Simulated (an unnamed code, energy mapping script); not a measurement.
# CrSBr monolayer: exchange couplings from total energies, part 2 of 3

How strongly do the moments of CrSBr monolayer couple under PBE+U (3.5 eV)? The plan is to run several orders and fit a Heisenberg model.

PBE with U = 3.5 eV on Cr d, ortho-atomic projectors; plane waves, U on orthogonalised atomic orbitals unless named otherwise, collinear spin, no spin–orbit coupling.

So far. Step 4 (Parallel start in cell A (12 atoms)): The run ends ferromagnetic.

**5. Compensated +−+− start in cell A (12 atoms)**

This order reverses 2 of the 2 neighbours at 3.54 Å, 2 of the 4 neighbours at 3.60 Å and 2 of the 2 neighbours at 4.75 Å, counted for an average magnetic atom.

The input, input.yaml:

```yaml
crystal:
  lattice:
    - [3.540456, 4.755472, 0.0]
    - [0.0, 9.510944, 0.0]
    - [0.0, 0.0, 20.607928]
  atoms:
    - { symbol: Cr, position: [0.5, 0.75, 0.45061], spin: 3.0 }
    - { symbol: Cr, position: [0.5, 0.25, 0.45061], spin: -3.0 }
    - { symbol: S, position: [0.5, 0.0, 0.471284] }
    - { symbol: S, position: [0.5, 0.5, 0.471284] }
    - { symbol: S, position: [0.0, 0.0, 0.528716] }
    - { symbol: S, position: [0.0, 0.5, 0.528716] }
    - { symbol: Br, position: [0.0, 0.0, 0.363938] }
    - { symbol: Br, position: [0.0, 0.5, 0.363938] }
    - { symbol: Cr, position: [0.0, 0.25, 0.54939], spin: 3.0 }
    - { symbol: Cr, position: [0.0, 0.75, 0.54939], spin: -3.0 }
    - { symbol: Br, position: [0.5, 0.0, 0.636062] }
    - { symbol: Br, position: [0.5, 0.5, 0.636062] }
magnetization:
  spin_polarized: true
kpoints:
  mp_grid: { grid: [7, 7, 1] }
hamiltonian:
  xc: pbe
  hubbard:
    sites:
      - { species: Cr, l: d, u_eff: 3.5 }
      - { site: 0, l: d, u_eff: 3.5, starting_ns: [{ spin: up, occupation_matrix: cr1_major }, { spin: down, occupation_matrix: cr1_minor }] }
      - { site: 1, l: d, u_eff: 3.5, starting_ns: [{ spin: up, occupation_matrix: cr1_minor }, { spin: down, occupation_matrix: cr1_major }] }
      - { site: 8, l: d, u_eff: 3.5, starting_ns: [{ spin: up, occupation_matrix: cr5_major }, { spin: down, occupation_matrix: cr5_minor }] }
      - { site: 9, l: d, u_eff: 3.5, starting_ns: [{ spin: up, occupation_matrix: cr5_minor }, { spin: down, occupation_matrix: cr5_major }] }
    projectors: ortho-atomic
    occupation_matrices:
      cr1_major:
        matrix:
          - [0.862, 0.0, 0.0, -0.213, 0.0]
          - [0.0, 0.535, 0.0, 0.0, 0.0]
          - [0.0, 0.0, 0.981, 0.0, 0.0]
          - [-0.213, 0.0, 0.0, 0.623, 0.0]
          - [0.0, 0.0, 0.0, 0.0, 0.988]
      cr1_minor:
        matrix:
          - [0.103, 0.0, 0.0, 0.078, 0.0]
          - [0.0, 0.256, 0.0, 0.0, 0.0]
          - [0.0, 0.0, 0.061, 0.0, 0.0]
          - [0.078, 0.0, 0.0, 0.203, 0.0]
          - [0.0, 0.0, 0.0, 0.0, 0.061]
      cr5_major:
        matrix:
          - [0.862, 0.0, 0.0, -0.213, 0.0]
          - [0.0, 0.535, 0.0, 0.0, 0.0]
          - [0.0, 0.0, 0.981, 0.0, 0.0]
          - [-0.213, 0.0, 0.0, 0.623, 0.0]
          - [0.0, 0.0, 0.0, 0.0, 0.988]
      cr5_minor:
        matrix:
          - [0.103, 0.0, 0.0, 0.078, 0.0]
          - [0.0, 0.256, 0.0, 0.0, 0.0]
          - [0.0, 0.0, 0.061, 0.0, 0.0]
          - [0.078, 0.0, 0.0, 0.203, 0.0]
          - [0.0, 0.0, 0.0, 0.0, 0.061]
scf:
  occupations: { method: fermi_dirac, width: 0.05 }
output:
  eigenvalues: true
  write_density: true
  write_potential: true
  elf: true
  volumetric_format: npy
```

Started as:

```
$ dft run input.yaml --threads 4 --pin off --max-ram 8192MiB --backend cpu --events-out ev --progress --plain --runs-dir out
```

Numbers of over 12 decimals in the logs are rounded to 6 here.

Output:

```text
[...]
Crystal: 12 atoms, lattice volume = 693.932 Å³
Basis set: ecut = 420 eV, 13557 PW (Γ)
Bands: 72, of which v1, the nominal top of the filled ones, is band 54 counted from 1 (53 counted from 0)
Symmetry: 4 space group operations
[...]
k-points: 25 of 49
[...]
Starting moments: Σ|m| = 12 μB on 4 of 12 sites
Starting magnetic order: antiferromagnet; a translation exchanges its spin sublattices: spin-degenerate at every k-point
[...]
SCF iter   1: F=—  HF=-28260.101116 eV  |F-HF|=—  |Δ(HF+E_count)|=         —  Δρ=4.07e-2 (↑4.07e-2 ↓4.07e-2)  dr2=4.65e1  dr2_m=2.19e0  M=0.000 μB ∫|m|=12.330 μB  β_m=0.30  ethr=3.10e-3  ⟨swp⟩=8.0  Hψ=9010  notcnv=0  defer=59
[...]
SCF iter  18: F=-28252.762523 eV  HF=-28252.762524 eV  |F-HF|=5.35e-9  |Δ(HF+E_count)|=   3.08e-8  Δρ=1.05e-6 (↑1.05e-6 ↓1.05e-6)  dr2=2.00e-8  dr2_m=4.73e-9  M=0.000 μB ∫|m|=14.317 μB  ethr=9.26e-11  ⟨swp⟩=15.2  Hψ=8402  notcnv=0
SCF 1 converged in 18 iterations: F = -28252.762523 eV  dr2 = 2.00e-8
[...]
SCF converged after 18 iterations
Magnetization: 0.0000 μB (54.0000 up, 54.0000 down)
Absolute magnetization: 14.3048 μB (∫|ρ↑−ρ↓|, with the PAW one-centre terms)
[...]
Per-site moments (μB) at R_I (Å): [(2.889073, 0.986947), (-2.889073, 0.986947), (2.786872061300185e-17, 0.986947), (1.388103216761763e-16, 0.986947), (6.534763022741197e-17, 0.986947), (-1.399675749323588e-16, 0.986947), (-1.0411590902130799e-16, 1.037334), (1.2469889673582116e-16, 1.037334), (2.889073, 0.986947), (-2.889073, 0.986947), (-2.6463115836110514e-16, 1.037334), (1.2075813743880649e-16, 1.037334)]
Free energy (F): -28252.762523 eV
[...]
Internal energy: -28252.762523 eV  (E = F + TS)
E sigma→0 (E₀):  -28252.762523 eV
Entropy (-TS):   -0.000000 eV (-0.000 meV/atom)
Fermi energy:    -1.210261 eV
[...]
--- Specified on-site occupations, and those of the state reported ---
  electrons in the specified blocks: 18.6920 specified, 18.6555 found
[...]
--- Band table (eV; the first three rows and the last of 50) ---
  k-point 0 ↑: bands = [... 50 lower, -2.6349, -2.4966, -1.9281, -1.8893, -0.2972, -0.1918, 0.4207, 0.4435, ... 14 higher]
  k-point 1 ↑: bands = [... 50 lower, -2.6419, -2.4065, -2.1134, -2.0614, -0.1763, -0.1213, 0.3096, 0.3510, ... 14 higher]
  k-point 2 ↑: bands = [... 50 lower, -2.6927, -2.4854, -2.2714, -2.2498, -0.1310, 0.0697, 0.0808, 0.1992, ... 14 higher]
  k-point 24 ↓: bands = [... 50 lower, -2.6219, -2.4577, -2.3472, -2.2879, -0.4790, -0.2908, 0.3977, 0.4206, ... 14 higher]
Occupation matrices written to <dir>
```

Run time: 44 s. Hardware: 4 threads of Arm Neoverse V2, shared host; peak memory 3.7 GiB; 2.8 min of CPU time.

Spin moment in the sphere by atom:

| atom | spin moment in the sphere (μB) |
| --- | --- |
| Cr1 | 2.89 |
| Cr2 | -2.89 |
| S3 | 0.00 |
| S4 | 0.00 |
| S5 | 0.00 |
| S6 | 0.00 |
| Br7 | 0.00 |
| Br8 | 0.00 |
| Cr9 | 2.89 |
| Cr10 | -2.89 |
| Br11 | 0.00 |
| Br12 | 0.00 |

The run ends antiferromagnetic, 69.70 meV a magnetic atom above the parallel order of its cell.

Spin density in the cb plane at fractional x = 0.000, with atoms of S and Br and Cr within 0.2 Å of it.

Ten even steps from '0' (-3.8 e/Å³) to '9' (3.8 e/Å³), each cell a mean:
```
44455555544444444455555555545444545454445554
45455555555554444455554444444444544454545554
54555555555555444444444444444444444545455445
54455555555544444444444444444444454544454545
54555555555444444443344444444444444445455455
55555555554444444430034444444444454555444454
54555555554444444431134444444444454555444454
54445555555444444444444444444444444444554455
54555555555544444444444444444444444545454545
45555555555554444445544444444444444554555454
44455555544444444455555444544444544454445555
44545554544444444455555555445444545454445454
55544444455555555544444444454555454545554445
54544444444445555544445555555555455545454445
45444444444444555555555555555555555454544554
45544444444455555555555555555555545455545454
45444444444555555556655555555555555554544544
44444444445555555569965555555555545444555545
45444444445555555568865555555555545444555545
45554444444555555555555555555555555555445544
45444444444455555555555555555555555454545454
54444444444445555554455555555555555445444545
55544444455555555544444555455555455545554444
55454445455555555544444444554555454545554545
```
Columns run along c (16.0 Å, from fractional 0.20 to 0.98 of the cell), rows up along b (9.5 Å). Atoms in or near the plane, at fractional coordinates: S at (0.53, 0.00), S at (0.53, 0.50), Br at (0.36, 0.00), Br at (0.36, 0.50), Cr at (0.55, 0.25), Cr at (0.55, 0.75).

ELF in the cb plane at fractional x = 0.000, with atoms of S and Br and Cr within 0.2 Å of it. It is the smooth field of the valence electrons, not physical close to the nuclei.

Ten even steps from '0' (0.00) to '9' (0.93), each cell a mean:
```
00000000000000257983148622685269851000000000
00000000000000147999898511478899730000000000
00000000000000135799986200135775310000000000
00000000000000013577752000011111110000000000
00000000000000000122100000012577411000000000
00000000000000000000000000113899611000000000
00000000000000000000000000113799511000000000
00000000000000001345420000011333210000000000
00000000000000024788874100013332110000000000
00000000000000136899997410257898620000000000
00000000000000247996578621587689841000000000
00000000000000257980028622784039961000000000
00000000000000257983148622685269851000000000
00000000000000147999898511478899730000000000
00000000000000135799986200135775310000000000
00000000000000013577752000011111110000000000
00000000000000000122100000012577411000000000
00000000000000000000000000113899611000000000
00000000000000000000000000113799511000000000
00000000000000001345420000011333210000000000
00000000000000024788874100013332110000000000
00000000000000136899997410257898620000000000
00000000000000247996578621587689841000000000
00000000000000257980028622784039961000000000
```
Columns run along c (16.0 Å, from fractional 0.02 to 0.80 of the cell), rows up along b (9.5 Å). Atoms in or near the plane, at fractional coordinates: S at (0.53, 0.00), S at (0.53, 0.50), Br at (0.36, 0.00), Br at (0.36, 0.50), Cr at (0.55, 0.25), Cr at (0.55, 0.75).

**6. The same order with other settings**

The input is changed once more, to see how this run answers a poor choice.

input.yaml: that of step 5 with these lines changed.

```diff
@@ -63,7 +63,4 @@
   occupations: { method: fermi_dirac, width: 0.05 }
+  max_iter: 1
 output:
   eigenvalues: true
-  write_density: true
-  write_potential: true
-  elf: true
-  volumetric_format: npy
```

Output:

```text
Engine: dft, aarch64-unknown-linux-gnu
Pseudopotentials: kind: paw
Pseudopotential: Cr, paw, valence charge 14, recommended cutoff 420 eV (normal), Cr.paw
Pseudopotential: S, paw, valence charge 6, recommended cutoff 420 eV (normal), S.paw
Pseudopotential: Br, paw, valence charge 7, recommended cutoff 420 eV (normal), Br.paw
Functional definition: PBE
  parameter kappa = 0.804
  parameter beta = 0.066725
  exchange = pbe_x(kappa = kappa, mu = beta*pi^2/3)
  correlation = pbe_c(beta = beta)
Crystal: 12 atoms, lattice volume = 693.932 Å³
Basis set: ecut = 420 eV, 13557 PW (Γ)
Bands: 72, of which v1, the nominal top of the filled ones, is band 54 counted from 1 (53 counted from 0)
Symmetry: 4 space group operations
Space group: P2/c (ITA 13), of the structure as read, at distance tolerance 8.9e-5 Å
Magnetic group: BNS 13.70 (UNI 77), of the structure as read, at distance tolerance 8.9e-5 Å
k-points: 25 of 49
Non-local potential: Cr, projectors of the file, l = 0: 3, l = 1: 2, l = 2: 3, l = 3: 1
Non-local potential: S, projectors of the file, l = 0: 2, l = 1: 2, l = 2: 2
[...]
SCF iter   1: F=—  HF=-28260.099756 eV  |F-HF|=—  |Δ(HF+E_count)|=         —  Δρ=4.07e-2 (↑4.07e-2 ↓4.07e-2)  dr2=4.66e1  dr2_m=2.18e0  M=0.000 μB ∫|m|=12.336 μB  β_m=0.30  ethr=3.10e-3  ⟨swp⟩=14.7  Hψ=22712  notcnv=0
preconditioner: auto → Resta (q_TF=auto, 2.001 Å⁻¹)  ε∞=2.5  [insulator: Δε(μ)=2.156 eV  Ē_g=9.924 eV  σ=0.050 eV  W_gap=1.00  n_scr=88 (ndim 8)  ℏωp=12.3 eV  f_vac=0.597  D(μ)=0.00/eV (n_scr^D=0)  ε∞_Penn≈2.5  vacuum switching on, ρ_ref=7.1e-3 e/Å³]
spin=Collinear: Resta preconditioning applied to the charge; magnetization (m = ρ↑ − ρ↓) channel mixes plain (no charge-response kernel on spin).
Occupation matrices written to <dir>
Error: did not converge after 1 iterations: dr2 = 4.66e1 (threshold 1.00e-7), under the density mixer `msr1`, which `scf.mixing.algorithm: auto` chose by the deck's other keys (type `scf.mixing.algorithm: msr1` to keep it); raise `scf.max_iter`, which need not help a stalled SCF, or adjust the mixing (`scf.mixing`) or, under a smearing, its width (`scf.occupations.width`, in either direction: another width is another result); this SCF holds its density and magnetisation to the symmetry operations that it keeps, and cannot end on a state that breaks one of them: if the state sought breaks one, re-run with `crystal.symmetry.detect: [rest of the remark cut]
```

The job ended after 14 s (4 threads; peak memory 2.6 GiB).

The run stopped without converging, so none of its numbers is a property of the system.

The program's message: “Error: did not converge after 1 iterations: dr2 = 4.66e1 (threshold 1.00e-7), under the density mixer `msr1`, which `scf.mixing.algorithm: auto` chose by the deck's other keys (type `scf.mixing.algori …”

The fault put into the input: too few SCF iterations (scf.max_iter = 1).

**7. Order 3: uncompensated +++−, cell A of 12 atoms**

This order reverses 1 of the 2 neighbours at 3.54 Å, 2 of the 4 neighbours at 3.60 Å and 1 of the 2 neighbours at 4.75 Å, counted for an average magnetic atom.

input.yaml: that of step 6 with these lines changed.

```diff
@@ -7,3 +7,3 @@
     - { symbol: Cr, position: [0.5, 0.75, 0.45061], spin: 3.0 }
-    - { symbol: Cr, position: [0.5, 0.25, 0.45061], spin: -3.0 }
+    - { symbol: Cr, position: [0.5, 0.25, 0.45061], spin: 3.0 }
     - { symbol: S, position: [0.5, 0.0, 0.471284] }
@@ -28,3 +28,3 @@
       - { site: 0, l: d, u_eff: 3.5, starting_ns: [{ spin: up, occupation_matrix: cr1_major }, { spin: down, occupation_matrix: cr1_minor }] }
-      - { site: 1, l: d, u_eff: 3.5, starting_ns: [{ spin: up, occupation_matrix: cr1_minor }, { spin: down, occupation_matrix: cr1_major }] }
+      - { site: 1, l: d, u_eff: 3.5, starting_ns: [{ spin: up, occupation_matrix: cr1_major }, { spin: down, occupation_matrix: cr1_minor }] }
       - { site: 8, l: d, u_eff: 3.5, starting_ns: [{ spin: up, occupation_matrix: cr5_major }, { spin: down, occupation_matrix: cr5_minor }] }
@@ -63,3 +63,2 @@
   occupations: { method: fermi_dirac, width: 0.05 }
-  max_iter: 1
 output:
```

Output:

```text
[...]
Crystal: 12 atoms, lattice volume = 693.932 Å³
Basis set: ecut = 420 eV, 13557 PW (Γ)
Bands: 72, of which v1, the nominal top of the filled ones, is band 54 counted from 1 (53 counted from 0)
Symmetry: 4 space group operations
[...]
k-points: 16 of 49
[...]
Starting moments: Σ|m| = 12 μB on 4 of 12 sites
[...]
k-point 1 ↑: bands = [... 50 lower, -3.1547, -2.9131, -2.6716, -2.5508, -2.2727, -2.0554, -2.0247, -0.7608, ... 14 higher]
  k-point 2 ↑: bands = [... 50 lower, -3.0010, -2.8015, -2.6640, -2.6021, -2.4786, -2.2353, -2.1089, -0.4749, ... 14 higher]
  k-point 15 ↓: bands = [... 50 lower, -2.3521, -0.3982, 0.3449, 1.2371, 1.2867, 1.6231, 1.6982, 1.8455, ... 14 higher]
Occupation matrices written to <dir>
[key lines of the parts left out:]
SCF converged after 16 iterations
Magnetization: 6.0000 μB (57.0000 up, 51.0000 down)
Free energy (F): -28252.843759 eV
Fermi energy:    -1.430726 eV
```

Elapsed: 66 s, on 4 threads; peak memory 2.4 GiB; 4.3 min of CPU time.

The run ends ferrimagnetic, 49.40 meV a magnetic atom above the parallel order of its cell.

**8. Run 4 (parallel; cell B, 6 atoms)**

A new cell needs its own zero of energy.

The input, input.yaml:

```yaml
crystal:
  lattice:
    - [3.540456, 0.0, 0.0]
    - [0.0, 4.755472, 0.0]
    - [0.0, 0.0, 20.607928]
  atoms:
    - { symbol: Cr, position: [0.5, 0.0, 0.45061], spin: 3.0 }
    - { symbol: S, position: [0.5, 0.5, 0.471284] }
    - { symbol: S, position: [0.0, 0.0, 0.528716] }
    - { symbol: Br, position: [0.0, 0.0, 0.363938] }
    - { symbol: Cr, position: [0.0, 0.5, 0.54939], spin: 3.0 }
    - { symbol: Br, position: [0.5, 0.5, 0.636062] }
magnetization:
  spin_polarized: true
kpoints:
  mp_grid: { grid: [7, 6, 1] }
hamiltonian:
  xc: pbe
  hubbard:
    sites:
      - { species: Cr, l: d, u_eff: 3.5 }
      - { site: 0, l: d, u_eff: 3.5, starting_ns: [{ spin: up, occupation_matrix: cr1_major }, { spin: down, occupation_matrix: cr1_minor }] }
      - { site: 4, l: d, u_eff: 3.5, starting_ns: [{ spin: up, occupation_matrix: cr5_major }, { spin: down, occupation_matrix: cr5_minor }] }
    projectors: ortho-atomic
    occupation_matrices:
      cr1_major:
        matrix:
          - [0.862, 0.0, 0.0, -0.213, 0.0]
          - [0.0, 0.535, 0.0, 0.0, 0.0]
          - [0.0, 0.0, 0.981, 0.0, 0.0]
          - [-0.213, 0.0, 0.0, 0.623, 0.0]
          - [0.0, 0.0, 0.0, 0.0, 0.988]
      cr1_minor:
        matrix:
          - [0.103, 0.0, 0.0, 0.078, 0.0]
          - [0.0, 0.256, 0.0, 0.0, 0.0]
          - [0.0, 0.0, 0.061, 0.0, 0.0]
          - [0.078, 0.0, 0.0, 0.203, 0.0]
          - [0.0, 0.0, 0.0, 0.0, 0.061]
      cr5_major:
        matrix:
          - [0.862, 0.0, 0.0, -0.213, 0.0]
          - [0.0, 0.535, 0.0, 0.0, 0.0]
          - [0.0, 0.0, 0.981, 0.0, 0.0]
          - [-0.213, 0.0, 0.0, 0.623, 0.0]
          - [0.0, 0.0, 0.0, 0.0, 0.988]
      cr5_minor:
        matrix:
          - [0.103, 0.0, 0.0, 0.078, 0.0]
          - [0.0, 0.256, 0.0, 0.0, 0.0]
          - [0.0, 0.0, 0.061, 0.0, 0.0]
          - [0.078, 0.0, 0.0, 0.203, 0.0]
          - [0.0, 0.0, 0.0, 0.0, 0.061]
scf:
  occupations: { method: fermi_dirac, width: 0.05 }
output:
  eigenvalues: true
```

Output:

```text
[...]
Crystal: 6 atoms, lattice volume = 346.966 Å³
Basis set: ecut = 420 eV, 6737 PW (Γ)
Bands: 36, of which v1, the nominal top of the filled ones, is band 27 counted from 1 (26 counted from 0)
Symmetry: 8 space group operations
[...]
k-points: 16 of 42
[...]
Starting moments: Σ|m| = 6 μB on 2 of 6 sites
[...]
k-point 1 ↑: bands = [... 23 lower, -3.7722, -3.2964, -3.1404, -2.6782, -2.5211, -2.0828, -1.9570, -0.6349, ... 5 higher]
  k-point 2 ↑: bands = [... 23 lower, -3.8421, -2.9918, -2.8490, -2.8069, -2.7764, -2.1665, -2.0926, 0.1648, ... 5 higher]
  k-point 15 ↓: bands = [... 23 lower, -2.9643, 1.7144, 1.7144, 2.1598, 2.1598, 2.3467, 2.3467, 2.7465, ... 5 higher]
Occupation matrices written to <dir>
[key lines of the parts left out:]
SCF converged after 14 iterations
Magnetization: 6.0000 μB (30.0000 up, 24.0000 down)
Free energy (F): -14126.515347 eV
Fermi energy:    -1.446998 eV
```

Wall time 8 s (4 threads); peak memory 0.94 GiB; 30 s of CPU time.

The run ends ferromagnetic. For each magnetic atom its energy differs from the parallel run of the first cell by 2.68 meV, an error that one common reference would have brought in.

**9. Compensated +− start in cell B (6 atoms)**

This order reverses 0 of the 2 neighbours at 3.54 Å, 4 of the 4 neighbours at 3.60 Å and 0 of the 2 neighbours at 4.75 Å, counted for an average magnetic atom.

input.yaml: that of step 8 with these lines changed.

```diff
@@ -10,3 +10,3 @@
     - { symbol: Br, position: [0.0, 0.0, 0.363938] }
-    - { symbol: Cr, position: [0.0, 0.5, 0.54939], spin: 3.0 }
+    - { symbol: Cr, position: [0.0, 0.5, 0.54939], spin: -3.0 }
     - { symbol: Br, position: [0.5, 0.5, 0.636062] }
@@ -22,3 +22,3 @@
       - { site: 0, l: d, u_eff: 3.5, starting_ns: [{ spin: up, occupation_matrix: cr1_major }, { spin: down, occupation_matrix: cr1_minor }] }
-      - { site: 4, l: d, u_eff: 3.5, starting_ns: [{ spin: up, occupation_matrix: cr5_major }, { spin: down, occupation_matrix: cr5_minor }] }
+      - { site: 4, l: d, u_eff: 3.5, starting_ns: [{ spin: up, occupation_matrix: cr5_minor }, { spin: down, occupation_matrix: cr5_major }] }
     projectors: ortho-atomic
```

Output:

```text
[...]
Crystal: 6 atoms, lattice volume = 346.966 Å³
Basis set: ecut = 420 eV, 6737 PW (Γ)
Bands: 36, of which v1, the nominal top of the filled ones, is band 27 counted from 1 (26 counted from 0)
Symmetry: 4 space group operations
[...]
k-points: 16 of 42
[...]
Starting moments: Σ|m| = 6 μB on 2 of 6 sites
[...]
k-point 1 ↑: bands = [... 23 lower, -2.8596, -2.5901, -2.2704, -1.9641, -0.2402, 0.5027, 1.3280, 1.7253, ... 5 higher]
  k-point 2 ↑: bands = [... 23 lower, -2.9389, -2.7897, -2.2683, -2.1654, 0.3848, 0.5805, 1.3125, 2.0304, ... 5 higher]
  k-point 15 ↓: bands = [... 23 lower, -3.3076, -3.0543, -2.9959, -2.6769, 0.1651, 1.0376, 2.1255, 2.2514, ... 5 higher]
Occupation matrices written to <dir>
[key lines of the parts left out:]
SCF converged after 18 iterations
Magnetization: -0.0000 μB (27.0000 up, 27.0000 down)
Free energy (F): -14126.393704 eV
Fermi energy:    -1.435698 eV
```

Elapsed: 14 s, on 4 threads; peak memory 0.82 GiB; 56 s of CPU time.

The run ends antiferromagnetic, 60.81 meV a magnetic atom above the parallel order of its cell.

[end of part 2 of 3]

[Logs and program files are shortened in this print: banners, set-up blocks, solver, clock and traceback lines can be left out without a mark of their own.]

[Logs are printed without paths, hosts, clocks, repeated set-up lines and the standing remarks that a program may print on its own settings, such as how far it seeks lower states.]

[Hosts, paths, dates, database ids (printed as entryN), source tags and the programs' standing remarks are cut or masked in the printed files.]

[Where a cell is said to come from a database of computed structures, the database is the Materials Project.]
